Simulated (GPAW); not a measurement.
# NaI: what the settings do to the optical spectrum

Aim: to see which settings the spectrum of NaI depends on, and what each costs.

Program: GPAW 26.7.0. Level of theory: DFT, LDA, plane-wave PAW (GPAW data sets), scalar-relativistic, RPA, optical limit. Results are calculated unless marked as measured.

Report form: the programs' logs are mostly left out.

## (1) Set-up

It takes space group Fm-3m (No. 225, cubic). Conventional cell: a = 6.473 Å, b = 6.473 Å, c = 6.473 Å, α = 90.00°, β = 90.00°, γ = 90.00°. Nearest to I lie 6 Na at 3.24 Å. Nearest to Na lie 6 I at 3.24 Å. Farther neighbours and most contacts between anions are not listed.

Structure file:

```cif
data_structure
_symmetry_space_group_name_H-M 'P 1'
_symmetry_Int_Tables_number 1
_cell_length_a 4.5770
_cell_length_b 4.5770
_cell_length_c 4.5770
_cell_angle_alpha 60.000
_cell_angle_beta 60.000
_cell_angle_gamma 60.000
_cell_volume 67.80
loop_
_atom_site_label
_atom_site_type_symbol
_atom_site_fract_x
_atom_site_fract_y
_atom_site_fract_z
_atom_site_occupancy
I1 I 0.50000 0.50000 0.50000 1
Na2 Na 0.00000 0.00000 0.00000 1
```

## (2) Ground state

First the ground state: is it a metal or has it a gap?

This step: DFT, LDA, plane-wave PAW (GPAW data sets), scalar-relativistic, ground state (GPAW 26.7.0).

gs.py

```python
from ase import Atoms
from ase.dft.bandgap import bandgap
from gpaw import GPAW, PW, FermiDirac

atoms = Atoms(['I', 'Na'],
              cell=[[0.000000000000, 3.236400000000, 3.236400000000],
                    [3.236400000000, 0.000000000000, 3.236400000000],
                    [3.236400000000, 3.236400000000, 0.000000000000]],
              scaled_positions=[[0.500000000000, 0.500000000000, 0.500000000000],
                                [0.000000000000, 0.000000000000, 0.000000000000]],
              pbc=[True, True, True])
atoms.calc = GPAW(mode=PW(450), xc='LDA', kpts={'size': (6, 6, 6), 'gamma': True},
                  occupations=FermiDirac(0.05), maxiter=150, txt='gs.txt')
print('energy (eV)', atoms.get_potential_energy())
print('Fermi level (eV)', atoms.calc.get_fermi_level())
print('valence electrons', atoms.calc.get_number_of_electrons())
print('gap (eV)', bandgap(atoms.calc, output=None)[0])
print('direct gap (eV)', bandgap(atoms.calc, direct=True, output=None)[0])
atoms.calc.write('gs.gpw')
```

Command:

```
OMP_NUM_THREADS=1 python gs.py
```

The job ended after 5.5 s (1 thread of Arm Neoverse V1, shared host; peak memory 0.13 GiB).

Read-outs, printed or worked out from the files:

* energy: -5.994 eV
* Fermi energy: 2.010 eV
* gap on the k-mesh: 3.345 eV
* direct gap on the mesh: 3.345 eV
* electrons: 14

There is a gap, 3.34 eV on this mesh (points off the mesh can give less), so no carriers' term is needed.

## (3) Bands for the response

At the fixed density, many empty bands are solved on the mesh of the response, since the spectrum sums over them.

This step: DFT, LDA, plane-wave PAW (GPAW data sets), scalar-relativistic, bands at fixed density (GPAW 26.7.0).

nscf.py

```python
from ase.dft.bandgap import bandgap
from gpaw import GPAW, FermiDirac

calc = GPAW('gs.gpw').fixed_density(kpts={'size': (16, 16, 16), 'gamma': True}, nbands=47, convergence={'bands': 41},
                                    occupations=FermiDirac(0.001), txt='nscf.txt')
print('gap (eV)', bandgap(calc, output=None)[0])
print('direct gap (eV)', bandgap(calc, direct=True, output=None)[0])
print('top band over the Fermi level (eV)', min(calc.get_eigenvalues(kpt=k)[40] for k in range(len(calc.get_ibz_k_points()))) - calc.get_fermi_level())
calc.write('full.gpw', mode='all')
```

Command:

```
OMP_NUM_THREADS=1 python nscf.py
```

It took 4.4 min on 1 thread; peak memory 0.34 GiB.

## (4) Dielectric function, RPA

Local fields let the induced charge screen the field inside the cell, which as a rule lowers ε, most along directions where the density is uneven.

This step: DFT, LDA, plane-wave PAW (GPAW data sets), scalar-relativistic, RPA, optical limit (GPAW 26.7.0).

df.py

```python
from gpaw.response.df import DielectricFunction

df = DielectricFunction('full.gpw', frequencies={'type': 'nonlinear', 'domega0': 0.03, 'omega2': 8},
                        ecut=50,
                        eta=0.1,
                        nbands=41,
                        txt='df.txt')
for direction in ['x']:
    df.get_dielectric_function(xc='RPA', direction=direction, filename=f'df_{direction}.csv')
```

Command:

```
OMP_NUM_THREADS=1 python df.py
```

Run time: 30 s. Hardware: 1 thread; peak memory 0.29 GiB.

This step gave:

```
electronic dielectric constant ε∞, mean over x, y and z (by symmetry where fewer were run) : 3.191
main peak of Im epsilon, first axis                                                        : 5.940 eV
centre of weight of the strongest loss peak in the window                                  : 13.54 eV
```

The Im ε, E ∥ x has structure finer than the step of the table below, so its rows give means over 0.5 eV, whole bins alone (the curve runs from 0 to 19.9 eV). Peaks (eV: height): 5.92: 5.67, 7.44: 3.72.

Values under the direct gap are tails of Lorentzian lines. Table of Im ε, E ∥ x by photon energy; means over each step:

```
photon energy (eV)  Im ε, E ∥ x
               0.5      0.00517
               1.0       0.0109
               1.5       0.0179
               2.0       0.0276
               2.5       0.0437
               3.0       0.0871
               3.5        0.407
               4.0        0.798
               4.5         1.16
               5.0         2.21
               5.5         4.49
               6.0         5.04
               6.5         3.47
               7.0         3.18
               7.5         3.52
               8.0         3.22
               8.5         3.32
               9.0         2.91
               9.5         2.19
              10.0         1.89
              10.5         1.61
              11.0         1.17
              11.5        0.872
              12.0        0.787
              12.5        0.622
              13.0        0.586
              13.5        0.530
              14.0        0.533
              14.5        0.438
              15.0        0.559
              15.5        0.566
              16.0        0.542
              16.5        0.492
              17.0        0.444
              17.5        0.439
              18.0        0.403
              18.5        0.362
              19.0        0.301
              19.5        0.277
```

## (5) Tetrahedron sum

Another way to do the sum over the zone.

Edit df.py of step 4 so:

```diff
@@ -6,2 +6,3 @@
                         nbands=41,
+                        integrationmode='tetrahedron integration',
                         txt='df.txt')
```

Command:

```
OMP_NUM_THREADS=1 python df.py
```

The job ended after 34 s (1 thread; peak memory 0.3 GiB).

Read-outs, printed or worked out from the files:

```
electronic dielectric constant ε∞, mean over x, y and z (by symmetry where fewer were run) : 3.187
main peak of Im epsilon, first axis                                                        : 5.888 eV
centre of weight of the strongest loss peak in the window                                  : 13.68 eV
```

The tetrahedron sum gives smoother curves; where it departs from the point sum, at least one of the two isn't converged on this mesh.

The Im ε has structure finer than the step of the table below, so its rows give means over 0.5 eV, whole bins alone (the curve runs from 0 to 19.9 eV). Peaks (eV: height): base run 5.92: 5.67, 7.44: 3.72; tetrahedron sum 5.87: 5.57, 7.44: 3.74.

The runs together. Table of Im ε by photon energy; means over each step:

```
photon energy (eV)  base run  tetrahedron sum
               0.5   0.00517          0.00509
               1.0    0.0109           0.0107
               1.5    0.0179           0.0176
               2.0    0.0276           0.0270
               2.5    0.0437           0.0421
               3.0    0.0871           0.0779
               3.5     0.407            0.352
               4.0     0.798            0.798
               4.5      1.16             1.15
               5.0      2.21             2.09
               5.5      4.49             4.48
               6.0      5.04             5.20
               6.5      3.47             3.44
               7.0      3.18             3.18
               7.5      3.52             3.51
               8.0      3.22             3.29
               8.5      3.32             3.25
               9.0      2.91             2.92
               9.5      2.19             2.24
              10.0      1.89             1.91
              10.5      1.61             1.66
              11.0      1.17             1.14
              11.5     0.872            0.887
              12.0     0.787            0.752
              12.5     0.622            0.669
              13.0     0.586            0.560
              13.5     0.530            0.529
              14.0     0.533            0.541
              14.5     0.438            0.464
              15.0     0.559            0.538
              15.5     0.566            0.569
              16.0     0.542            0.551
              16.5     0.492            0.491
              17.0     0.444            0.436
              17.5     0.439            0.436
              18.0     0.403            0.413
              18.5     0.362            0.363
              19.0     0.301            0.310
              19.5     0.277            0.269
```

ε∞ stays at 3.19, the main peak goes from 5.94 to 5.89 eV and the centre of weight of the strongest loss peak goes from 13.5 to 13.7 eV, at about the same cost with the bands' step included (this step alone took 34 s, against 30 s).

## (6) Broadening, 0.3 eV

The broadening is typed; it stands in for lifetimes and for the finite mesh, and it sets peak heights.

Edit df.py of step 5 so:

```diff
@@ -4,5 +4,4 @@
                         ecut=50,
-                        eta=0.1,
+                        eta=0.3,
                         nbands=41,
-                        integrationmode='tetrahedron integration',
                         txt='df.txt')
```

Command:

```
OMP_NUM_THREADS=1 python df.py
```

Wall time 29 s (1 thread); peak memory 0.29 GiB.

This step gave:

```
main peak of Im epsilon, first axis                       : 5.895 eV
centre of weight of the strongest loss peak in the window : 14.04 eV
```

The Im ε has structure finer than the step of the table below, so its rows give means over 0.5 eV, whole bins alone (the curve runs from 0 to 19.9 eV). Peaks (eV: height): base run 5.92: 5.67, 7.44: 3.72; broadening, 0.3 eV 5.92: 4.42.

The runs together. The Im ε by photon energy; means over each step:

```csv
photon energy (eV),base run,"broadening, 0.3 eV"
0.5,0.00517,0.0154
1.0,0.0109,0.0324
1.5,0.0179,0.0533
2.0,0.0276,0.0819
2.5,0.0437,0.128
3.0,0.0871,0.231
3.5,0.407,0.516
4.0,0.798,0.896
4.5,1.16,1.35
5.0,2.21,2.32
5.5,4.49,3.82
6.0,5.04,4.27
6.5,3.47,3.47
7.0,3.18,3.17
7.5,3.52,3.27
8.0,3.22,3.14
8.5,3.32,3.06
9.0,2.91,2.72
9.5,2.19,2.22
10.0,1.89,1.87
10.5,1.61,1.57
11.0,1.17,1.21
11.5,0.872,0.955
12.0,0.787,0.813
12.5,0.622,0.685
13.0,0.586,0.621
13.5,0.530,0.569
14.0,0.533,0.545
14.5,0.438,0.499
15.0,0.559,0.549
15.5,0.566,0.559
16.0,0.542,0.534
16.5,0.492,0.493
17.0,0.444,0.453
17.5,0.439,0.436
18.0,0.403,0.406
18.5,0.362,0.365
19.0,0.301,0.319
19.5,0.277,0.293
```

ε∞ stays at 3.19, the main peak goes from 5.94 to 5.89 eV and the centre of weight of the strongest loss peak goes from 13.5 to 14.0 eV, at about the same cost with the bands' step included (this step alone took 29 s, against 30 s).

## (7) Local-field cutoff, 130 eV

The size of the dielectric matrix is changed.

Edit df.py of step 6 so:

```diff
@@ -3,4 +3,4 @@
 df = DielectricFunction('full.gpw', frequencies={'type': 'nonlinear', 'domega0': 0.03, 'omega2': 8},
-                        ecut=50,
-                        eta=0.3,
+                        ecut=130,
+                        eta=0.1,
                         nbands=41,
```

Command:

```
OMP_NUM_THREADS=1 python df.py
```

It took 52 s on 1 thread; peak memory 1.7 GiB.

Numbers from this step:

| Item | Value |
| --- | --- |
| electronic dielectric constant ε∞, mean over x, y and z (by symmetry where fewer were run) | 3.184 |
| main peak of Im epsilon, first axis | 5.942 eV |
| centre of weight of the strongest loss peak in the window | 13.52 eV |

The Im ε has structure finer than the step of the table below, so its rows give means over 1 eV, whole bins alone (the curve runs from 0 to 19.9 eV). Peaks (eV: height): base run 5.9: 5.67, 7.4: 3.72; local-field cutoff, 130 eV 5.9: 5.65, 7.4: 3.72.

The runs together. Table of Im ε by photon energy; means over each step:

```
photon energy (eV)  base run  local-field cutoff, 130 eV
                 1    0.0110                      0.0110
                 2    0.0283                      0.0281
                 3     0.123                       0.122
                 4     0.813                       0.804
                 5      2.41                        2.37
                 6      4.76                        4.75
                 7      3.23                        3.23
                 8      3.33                        3.33
                 9      2.84                        2.84
                10      1.89                        1.89
                11      1.18                        1.18
                12     0.748                       0.748
                13     0.581                       0.581
                14     0.515                       0.515
                15     0.536                       0.535
                16     0.534                       0.534
                17     0.444                       0.445
                18     0.409                       0.409
                19     0.309                       0.309
```

ε∞ goes from 3.19 to 3.18, the main peak stays at 5.94 eV and the centre of weight of the strongest loss peak stays at 13.5 eV, at about the same cost with the bands' step included (this step alone took 52 s, against 30 s).

## (8) ALDA kernel

ALDA on top of RPA lets exchange and correlation respond too.

This step: DFT, LDA, plane-wave PAW (GPAW data sets), scalar-relativistic, linear-response TDDFT with the ALDA kernel, optical limit (GPAW 26.7.0).

df.py

```python
from gpaw.response.df import DielectricFunction

df = DielectricFunction('full.gpw', frequencies={'type': 'nonlinear', 'domega0': 0.03, 'omega2': 8},
                        ecut=50,
                        eta=0.1,
                        nbands=41,
                        txt='df.txt')
for direction in ['x']:
    df.get_dielectric_function(xc='ALDA', direction=direction, filename=f'df_{direction}.csv')
```

Command:

```
OMP_NUM_THREADS=1 python df.py
```

Wall time 31 s (1 thread); peak memory 0.65 GiB.

This step gave:

| Item | Value |
| --- | --- |
| electronic dielectric constant ε∞, mean over x, y and z (by symmetry where fewer were run) | 3.467 |
| main peak of Im epsilon, first axis | 5.612 eV |
| centre of weight of the strongest loss peak in the window | 13.87 eV |

The Im ε has structure finer than the step of the table below, so its rows give means over 1 eV, whole bins alone (the curve runs from 0 to 19.9 eV). Peaks (eV: height): base run 5.9: 5.67, 7.4: 3.72; ALDA kernel 5.6: 6.67, 7.4: 4.15.

The runs together. The Im ε by photon energy; means over each step:

| photon energy (eV) | base run | ALDA kernel |
| --- | --- | --- |
| 1 | 0.0110 | 0.0134 |
| 2 | 0.0283 | 0.0348 |
| 3 | 0.123 | 0.153 |
| 4 | 0.813 | 1.05 |
| 5 | 2.41 | 3.43 |
| 6 | 4.76 | 5.39 |
| 7 | 3.23 | 3.57 |
| 8 | 3.33 | 3.64 |
| 9 | 2.84 | 2.89 |
| 10 | 1.89 | 1.84 |
| 11 | 1.18 | 1.05 |
| 12 | 0.748 | 0.704 |
| 13 | 0.581 | 0.566 |
| 14 | 0.515 | 0.517 |
| 15 | 0.536 | 0.565 |
| 16 | 0.534 | 0.490 |
| 17 | 0.444 | 0.390 |
| 18 | 0.409 | 0.344 |
| 19 | 0.309 | 0.265 |

ε∞ goes from 3.19 to 3.47, the main peak goes from 5.94 to 5.61 eV and the centre of weight of the strongest loss peak goes from 13.5 to 13.9 eV, at about the same cost with the bands' step included (this step alone took 31 s, against 30 s).

## (9) Coarser mesh, 8×8×8

A change of the response mesh tests the sum over the zone.

This step: DFT, LDA, plane-wave PAW (GPAW data sets), scalar-relativistic, bands at fixed density (GPAW 26.7.0).

Edit nscf.py of step 3 so:

```diff
@@ -3,3 +3,3 @@
 
-calc = GPAW('gs.gpw').fixed_density(kpts={'size': (16, 16, 16), 'gamma': True}, nbands=47, convergence={'bands': 41},
+calc = GPAW('gs.gpw').fixed_density(kpts={'size': (8, 8, 8), 'gamma': True}, nbands=47, convergence={'bands': 41},
                                     occupations=FermiDirac(0.001), txt='nscf.txt')
```

Command:

```
OMP_NUM_THREADS=1 python nscf.py
```

Wall time 53 s (1 thread); peak memory 0.18 GiB.

Against step 3 (now k-mesh 8×8×8), the gap on the k-mesh stays at 3.34 eV.

## (10) Dielectric function on the coarser mesh, 8×8×8

The spectrum is a sum over the zone, so the mesh is the first thing to converge.

This step: DFT, LDA, plane-wave PAW (GPAW data sets), scalar-relativistic, RPA, optical limit (GPAW 26.7.0).

Edit df.py of step 8 so:

```diff
@@ -8,2 +8,2 @@
 for direction in ['x']:
-    df.get_dielectric_function(xc='ALDA', direction=direction, filename=f'df_{direction}.csv')
+    df.get_dielectric_function(xc='RPA', direction=direction, filename=f'df_{direction}.csv')
```

Command:

```
OMP_NUM_THREADS=1 python df.py
```

Wall time 8.1 s (1 thread); peak memory 0.28 GiB.

Read-outs, printed or worked out from the files:

```
electronic dielectric constant ε∞, mean over x, y and z (by symmetry where fewer were run) : 3.193
main peak of Im epsilon, first axis                                                        : 5.706 eV
centre of weight of the strongest loss peak in the window                                  : 12.91 eV
```

The Im ε has structure finer than the step of the table below, so its rows give means over 1 eV, whole bins alone (the curve runs from 0 to 19.9 eV). Peaks (eV: height): base run 5.9: 5.67, 7.4: 3.72; dielectric function on the coarser mesh, 8×8×8 5.7: 6.37, 7.4: 3.85, 8.1: 3.87.

The runs together. Table of Im ε by photon energy; means over each step:

| photon energy (eV) | base run | dielectric function on the coarser mesh, 8×8×8 |
| --- | --- | --- |
| 1 | 0.0110 | 0.0111 |
| 2 | 0.0283 | 0.0287 |
| 3 | 0.123 | 0.153 |
| 4 | 0.813 | 0.756 |
| 5 | 2.41 | 2.34 |
| 6 | 4.76 | 4.73 |
| 7 | 3.23 | 3.48 |
| 8 | 3.33 | 3.17 |
| 9 | 2.84 | 2.92 |
| 10 | 1.89 | 1.82 |
| 11 | 1.18 | 1.24 |
| 12 | 0.748 | 0.743 |
| 13 | 0.581 | 0.569 |
| 14 | 0.515 | 0.518 |
| 15 | 0.536 | 0.541 |
| 16 | 0.534 | 0.534 |
| 17 | 0.444 | 0.432 |
| 18 | 0.409 | 0.421 |
| 19 | 0.309 | 0.308 |

ε∞ stays at 3.19, the main peak goes from 5.94 to 5.71 eV and the centre of weight of the strongest loss peak goes from 13.5 to 12.9 eV, in 21 % of the base run's time with the bands' step included (this step alone took 8.1 s, against 30 s).

## (11) Cost and result

Times include the step that made the bands; memory is that of the last step alone.

Times are for 1 thread of Arm Neoverse V1, shared host. The series side by side:

```csv
no.,run,"electronic dielectric constant ε∞, mean over x, y and z (by symmetry where fewer were run)",centre of weight of the strongest loss peak in the window (eV),"main peak of Im epsilon, first axis (eV)",time,memory (GiB)
1,"dielectric function, RPA",3.191,13.54,5.940,4.8 min,0.29
2,tetrahedron sum,3.187,13.68,5.888,4.9 min,0.3
3,"broadening, 0.3 eV",3.187,14.04,5.895,4.8 min,0.29
4,"local-field cutoff, 130 eV",3.184,13.52,5.942,5.2 min,1.7
5,ALDA kernel,3.467,13.87,5.612,4.9 min,0.65
6,"dielectric function on the coarser mesh, 8×8×8",3.193,12.91,5.706,61 s,0.28
```

## (12) Outcome

| Item | Value |
| --- | --- |
| electronic dielectric constant ε∞, mean over x, y and z (by symmetry where fewer were run) (RPA) | 3.19 |
| main peak of Im epsilon, first axis | 5.94 eV |
| centre of weight of the strongest loss peak in the window, first axis | 13.5 eV |

**Reading.** ε∞ moves most in “ALDA kernel” (+9 %). It changes by under 1 % in “local-field cutoff, 130 eV”, “tetrahedron sum”, “broadening, 0.3 eV” and “dielectric function on the coarser mesh, 8×8×8”. On the mesh the gap is 3.34 eV and the least direct gap 3.34 eV. Across the runs of step 11 the electronic dielectric constant ε∞, mean over x, y and z (by symmetry where fewer were run) runs from 3.18 (local-field cutoff, 130 eV) to 3.47 (ALDA kernel), while the wall time spans a factor of 5.1. In the base spectrum excitons and phonon-assisted transitions are missing; LDA gaps are as a rule too small, which pulls the onset down and ε∞ up. Spin-orbit coupling is left out although heavy atoms are present. The sum runs over mesh points, so small or evenly spaced maxima can still be ripples of the mesh.

[Machine, clock and banner lines and Python warnings are left out of the logs.]

[Logs are printed without paths, hosts, clocks, repeated set-up lines and the standing remarks that a program may print on its own settings, such as how far it seeks lower states.]

[Hosts, paths, dates, database ids (printed as entryN), source tags and the programs' standing remarks are cut or masked in the printed files.]
